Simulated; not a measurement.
# Al_Si in SiO2 (P3_121), charge +1, part 2 of 2

One charge state (+1) of a substitutional impurity in SiO2 (P3_121), run in a cell of 72 host atoms with 1 Si taken out and 1 Al put in.

Plane-wave PAW DFT, r2SCAN; relaxation and single points of a defect supercell at fixed charge in a uniform background.

So far: The structure; Relaxation, r2SCAN.

### Step 3. Single point on the relaxed structure

Level of this step: plane-wave PAW DFT, r2SCAN; single point of a charged defect supercell on the structure relaxed with r2SCAN; PAW set soft_1.

Defect states can disperse in a cell of this size, so the energy is taken again at a 2×2×2 shifted mesh, on the relaxed structure. This run also reports how far each state near the gap is spread, and the spin density at the nuclei.

The sampling is now a 2×2×2 shifted mesh.

Contents of qp1_M2.point/input.yaml:

```yaml
crystal:
  checkpoint: "../qp1_M2.relax.run"
  host: checkpoint
total_charge: 1
basis:
  ecutwfc: 500
  xc_grid: 2
hamiltonian:
  xc: r2scan
  pseudopotentials: { kind: paw, paw: { folder: soft_1 } }
kpoints:
  mp_grid: { grid: [2, 2, 2], shift: [0.5, 0.5, 0.5] }
magnetization:
  spin_polarized: true
  initial_magnetization: 2
  spin_locking: { lock_magnetization: hard }
scf:
  occupations: { method: fermi_dirac, width: 0.01 }
  max_iter: 60
output:
  forces: true
  eigenvalues: true
  charged_corrections:
    epsilon: [2.49, 2.49, 2.52]
    static_epsilon: [4.64, 4.64, 4.86]
    defect_position: [0.265514, 0.265514, 0.5]
  eigenstates: { localisation: true }
  populations: true
  efg: {}
checkpoint:
  read: "../qp1_M2.relax.run"
  write: "../qp1_M2.point.run"
  compress: false
  write_wavefunctions: false
  write_every: 100000
```

Started as:

```
dft run input.yaml --threads 8 --pin off --max-ram 22609MiB --backend cpu --events-out ev --progress --plain --runs-dir out
```

Numbers of over 12 decimals in the logs are rounded to 6 here.

What it wrote:

```text
[...]
crystal.checkpoint: the structure is that of <dir>, a `relax` run, at its step 12: its result, under r2scan at a charge of 1 e; 72 atoms read, 0 with a starting moment; crystal.structure_sha256 for this input is
[...]
Crystal: 72 atoms, lattice volume = 908.797 Å³
Basis set: ecut = 500 eV, 23025 PW (Γ), exchange–correlation on 144×144×160 points (8 copies of the dense FFT grid, shifted against one another)
Bands: 264, of which v1, the nominal top of the filled ones, is band 191 counted from 1 (190 counted from 0)
Symmetry: 1 space group operations
[...]
k-points: 4 of 8 (time reversal used)
[...]
Stability of the state it starts from, as read at its close in the collinear treatment: not read, because the mixer in use, unlike msr1, does not test its closes by its own steps (another_mixer); its run was given moments
Starting moments: Σ|m| = 2 μB on 72 of 72 sites; this step starts from the density that it was given
[...]
SCF iter  14: F=-42622.966013 eV  HF=-42622.966013 eV  |F-HF|=2.66e-9  |Δ(HF+E_count)|=   3.18e-8  Δρ=1.23e-6 (↑8.91e-7 ↓1.23e-6)  dr2=3.36e-8  dr2_τ=4.97e-10  dr2_m=1.41e-9  M=2.000 μB ∫|m|=2.294 μB  ethr=2.62e-11  ⟨swp⟩=3.0  Hψ=4836  notcnv=0
SCF 1 converged in 14 iterations: F = -42622.966013 eV  dr2 = 3.36e-8
[...]
this state was not tested for a lower state beside it, because the mixer in use, unlike msr1, does not test its closes by its own steps (another_mixer; see scf.mixing.algorithm and scf.lower_state_search)
SCF converged after 14 iterations
Magnetization: 2.0000 μB (192.0000 up, 190.0000 down)
Absolute magnetization: 2.2935 μB (∫|ρ↑−ρ↓|, with the PAW one-centre terms)
[...]
Per-site moments (μB) at R_I (Å): [(-0.000311032, 0.665774), (-0.00196682, 0.662524), (-0.000302715, 0.664538), [... 69 left out ...]
Free energy (F): -42622.966013 eV
[...]
Internal energy: -42622.963487 eV  (E = F + TS)
E sigma→0 (E₀):  -42622.964750 eV
Entropy (-TS):   -0.002526 eV (-0.035 meV/atom)
Fermi energy:    1.989504 (↑ 5.442846, ↓ 1.989496) eV
[...]
--- Forces (eV/Å), atoms counted from 1 ---
  atom   1  Si     0.00327869    -0.01249580    -0.01715325
  atom   2  Si     0.05116499     0.02521411    -0.05482026
  [... 1 atom left out ...]
  atom   4  O     -0.01238700     0.00088658     0.03643165
  [... 4 atoms left out ...]
  atom   9  O      0.00662768    -0.01428291     0.00675700
  atom  10  Al     0.02541929    -0.00343020     0.00873053
  [... 1 atom left out ...]
  atom  12  Si    -0.00263975    -0.05353836    -0.02812583
  [... 1 atom left out ...]
  atom  14  O     -0.00226092     0.00965617     0.01076937
  [... 1 atom left out ...]
  atom  16  O     -0.02164057     0.01302104     0.00640550
  [... 13 atoms left out ...]
  atom  30  Si     0.02836616     0.00046450    -0.03274948
  [... 7 atoms left out ...]
  atom  38  Si    -0.04522987     0.00328856    -0.02761366
  [... 6 atoms left out ...]
  atom  45  O      0.00307240    -0.00679865    -0.00862169
  [... 27 atoms left out ...]
  max |Σ_I F_I| component: 1.10e-3 eV/Å
--- PAW observables at the nuclei: V_zz in 10²¹ V/m², potentials from the cell's mean, atoms counted from 1 ---
  [... 2 lines on atoms farther from the defect left out ...]
  atom   2  Si V_zz =    -1.065940   η = 0.4446   by run symmetry: allowed
            electrostatic potential = -1354.175181 V   contact ρ = 12845.358585 e/Å³   contact ρ_s (e/Å³): all electrons -0.124490, valence -0.121079
  [... 2 lines on atoms farther from the defect left out ...]
  atom   4  O  V_zz =    -5.367941   η = 0.1897   by run symmetry: allowed
[...]
atom   9  O  V_zz =    -7.708267   η = 0.4134   by run symmetry: allowed
[...]
atom  10  Al V_zz =    +0.434248   η = 0.7239   by run symmetry: allowed
[...]
atom  12  Si V_zz =    -1.001372   η = 0.5871   by run symmetry: allowed
[...]
atom  14  O  V_zz =    -7.450128   η = 0.3040   by run symmetry: allowed
[...]
atom  16  O  V_zz =    -4.504410   η = 0.4244   by run symmetry: allowed
[...]
atom  30  Si V_zz =    -0.895748   η = 0.6158   by run symmetry: allowed
[...]
atom  38  Si V_zz =    -0.903850   η = 0.4717   by run symmetry: allowed
[...]
atom  45  O  V_zz =    +8.411851   η = 0.1514   by run symmetry: allowed
[...]
F Makov-Payne    = n/a  (the rows are of the electrons' constant alone; dft place-levels tells what screens the charge)
[...]
--- Band table (eV; the first three rows and the last of 8) ---
[...]
[... further k-points left out ...]
--- Löwdin populations: 72 sites ---
  site symbol       q [e]    m [muB]
     0     Si      2.1904    -0.0023
     1     Si      2.1949    -0.0147
  [... 1 atom left out ...]
     3      O      6.7265     0.2716
  [... 4 atoms left out ...]
     8      O      6.6966     0.3268
     9     Al      1.5321    -0.0404
  [... 1 atom left out ...]
    11     Si      2.1936    -0.0157
  [... 1 atom left out ...]
    13      O      6.7097     0.3034
  [... 1 atom left out ...]
    15      O      6.7237     0.2801
  [... 13 atoms left out ...]
    29     Si      2.1950    -0.0196
  [... 7 atoms left out ...]
    37     Si      2.1952    -0.0212
  [... 6 atoms left out ...]
    44      O      6.7674     0.0395
  [... 27 atoms left out ...]
  spilling = 0.013303 (of n_electrons = 382.000000)
```

Run time: 3.4 min. Hardware: 8 threads of Arm Neoverse V2, shared host; peak memory 10 GiB.

The column dr2 measures how far the density is from self-consistency, as an energy; F and HF (Harris–Foulkes) agree once it is small.

Under r2SCAN at a 2×2×2 shifted mesh the largest force component on this structure is 0.06 eV/Å.

From eigenstates.tsv, first k-point; energies on the run's zero. The participation number counts the atoms that a state is spread over, of 72; bands count from 0.

| spin | band | energy (eV) | occupation | participation | largest share on | share |
| --- | --- | --- | --- | --- | --- | --- |
| down | 184 | 1.752 | 1.00 | 32.8 | O72 | 0.07 |
| down | 185 | 1.806 | 1.00 | 32.3 | O72 | 0.06 |
| down | 186 | 1.849 | 1.00 | 33.2 | O7 | 0.07 |
| down | 187 | 1.894 | 1.00 | 32.1 | O68 | 0.07 |
| down | 188 | 1.903 | 1.00 | 34.7 | O63 | 0.06 |
| down | 189 | 1.948 | 0.98 | 39.6 | O4 | 0.05 |
| down | 190 | 2.032 | 0.01 | 13.1 | O9 | 0.17 |
| down | 191 | 2.132 | 0.00 | 9.6 | O4 | 0.20 |
| down | 192 | 9.448 | 0.00 | 67.6 | O45 | 0.02 |
| down | 193 | 10.160 | 0.00 | 55.4 | O40 | 0.03 |
| down | 194 | 10.181 | 0.00 | 55.4 | O67 | 0.03 |
| up | 186 | 1.734 | 1.00 | 37.2 | O72 | 0.05 |
| up | 187 | 1.785 | 1.00 | 27.6 | O61 | 0.09 |
| up | 188 | 1.814 | 1.00 | 26.7 | O23 | 0.07 |
| up | 189 | 1.841 | 1.00 | 34.1 | O18 | 0.06 |
| up | 190 | 1.862 | 1.00 | 30.4 | O68 | 0.08 |
| up | 191 | 1.889 | 1.00 | 27.5 | O70 | 0.09 |
| up | 192 | 9.424 | 0.00 | 67.6 | O45 | 0.02 |
| up | 193 | 10.135 | 0.00 | 55.5 | O40 | 0.03 |
| up | 194 | 10.152 | 0.00 | 55.4 | O14 | 0.03 |
| up | 195 | 10.330 | 0.00 | 66.8 | O13 | 0.02 |
| up | 196 | 10.856 | 0.00 | 63.2 | O15 | 0.02 |

Under r2SCAN at the first k-point of a 2×2×2 shifted mesh, the highest filled state is spin down, spread over 40 of 72 atoms, and the lowest empty one, 0.08 eV above it, is spin down, spread over 13 of 72 atoms.

Löwdin populations of the atoms near the centre, and their excess over far atoms of the same element, which can also hold differences between inequivalent host sites (the log counts sites from 0):

| atom | distance from the centre (Å) | electrons | excess |
| --- | --- | --- | --- |
| Al10 | 0.08 | 1.532 | - |
| O16 | 1.67 | 6.724 | -0.057 |
| O4 | 1.69 | 6.727 | -0.054 |
| O14 | 1.78 | 6.710 | -0.071 |
| O9 | 1.79 | 6.697 | -0.084 |
| Si2 | 3.11 | 2.195 | 0.004 |
| Si12 | 3.12 | 2.194 | 0.003 |
| Si30 | 3.16 | 2.195 | 0.005 |

The largest moments in the atoms' spheres: O9 0.24, O14 0.22, O16 0.21, O4 0.20, O42 0.08, O35 0.07 μB.

Isotropic hyperfine couplings from the contact spin densities (Fermi contact term with core polarisation, no dipolar part), the largest:

| atom | isotope | distance from the centre (Å) | contact spin density (e/Å³) | A (MHz) |
| --- | --- | --- | --- | --- |
| Al10 | 27Al | 0.08 | -0.244 | -21.1 |
| O9 | 17O | 1.79 | 0.288 | -12.9 |
| O14 | 17O | 1.78 | 0.268 | -12.0 |
| O16 | 17O | 1.67 | 0.262 | -11.8 |
| Si38 | 29Si | 3.17 | -0.174 | 11.4 |
| O4 | 17O | 1.69 | 0.253 | -11.4 |
| Si30 | 29Si | 3.16 | -0.158 | 10.4 |
| Si12 | 29Si | 3.12 | -0.130 | 8.6 |
| Si2 | 29Si | 3.11 | -0.124 | 8.2 |
| O42 | 17O | 4.09 | 0.0959 | -4.3 |

From the caveats of place-levels on the r2SCAN run of this state at a 2×2×2 shifted mesh, each cut to its opening words:

- charge +1 (2 μB): it parts from the run at its places by a charge that spreads by about 2.8 Å along one vector (1.9 Å or more is wide), by its potential at epsilon [2.49, 2.49, [...]
- charge +1 (2 μB): a band-filling correction moves a carrier to the host's band edge, which changes its energy by -0.196 eV
- charge +1 (2 μB): its displacements don't fall off away from the defect: farther atoms stand 0.047 Å off the host's places
- charge +1 (2 μB): flagged: stability check not made

### Step 4. Summary of results

| Property | Result |
| --- | --- |
| charge | +1 |
| total moment | 2.00 μB, locked in the input |
| energy gained in the first finished relaxation of this state as set up | 4.04 eV, from the randomly displaced start |
| largest displacement from the ideal sites | 0.19 Å |
| neighbours of Al10 | O 1.73, O 1.73, O 1.73, O 1.74, Si 3.14, Si 3.14, Si 3.14, Si 3.17 Å |
| move of Al10 off its site | 0.08 Å |
| highest filled state at the first k-point | spin down, spread over 40 of 72 atoms |
| lowest empty state at the first k-point | 0.08 eV above it, spin down, spread over 13 of 72 atoms |
| largest moment in an atom's sphere | 0.24 μB on O9; 1 other comes within a tenth of that |

What this shows: At charge +1 the cell relaxes by 4.04 eV from its start (a figure that depends in part on that start) in its first finished relaxation; after the last one (r2SCAN) atoms stand up to 0.19 Å from the ideal sites; at the first k-point the highest filled state is spread over 40 of 72 atoms and the lowest empty one lies 0.08 eV above it. place-levels (r2SCAN) holds charge +1 at 2 μB (lowest) and 0 μB (0.13 eV over the lowest), and puts (+1/0) at 0.00 eV (with band filling) above the valence top, with a gap of 6.60 eV. The energy fell by 4.042 eV from the randomly displaced start; against the sites as typed, O9 ends farthest off, by 0.19 Å, once the mean shift is taken out. Against a neutral run at the same places, place-levels reads the difference in charge as wide (2.80 Å where it is widest against the cell, wide from 1.88 Å); the carrier so read can be that of either run. Under r2SCAN at a 2×2×2 shifted mesh, the place-levels run that reads this state adds a band-filling term of -0.20 eV, which it does where it finds carriers beyond a band edge of the host. Under r2SCAN the spin or a carrier reads as spread out; as far as it is, those hyperfine couplings shrink as the cell grows and aren't those of a centre alone. What this leaves open: r2SCAN makes the gap too small and tends to spread out bound carriers.

[Logs are printed without paths, hosts, clocks, repeated set-up lines and the standing remarks that a program may print on its own settings, such as how far it seeks lower states.]

[Hosts, paths, dates, database ids (printed as entryN), source tags and the programs' standing remarks are cut or masked in the printed files.]

[A defect's name tells the site on which it was built; relaxed atoms can leave that site.]

[For some hosts the program warned that the k-mesh of the response run may be too coarse for force constants and the static dielectric constant; such warnings are not shown here.]
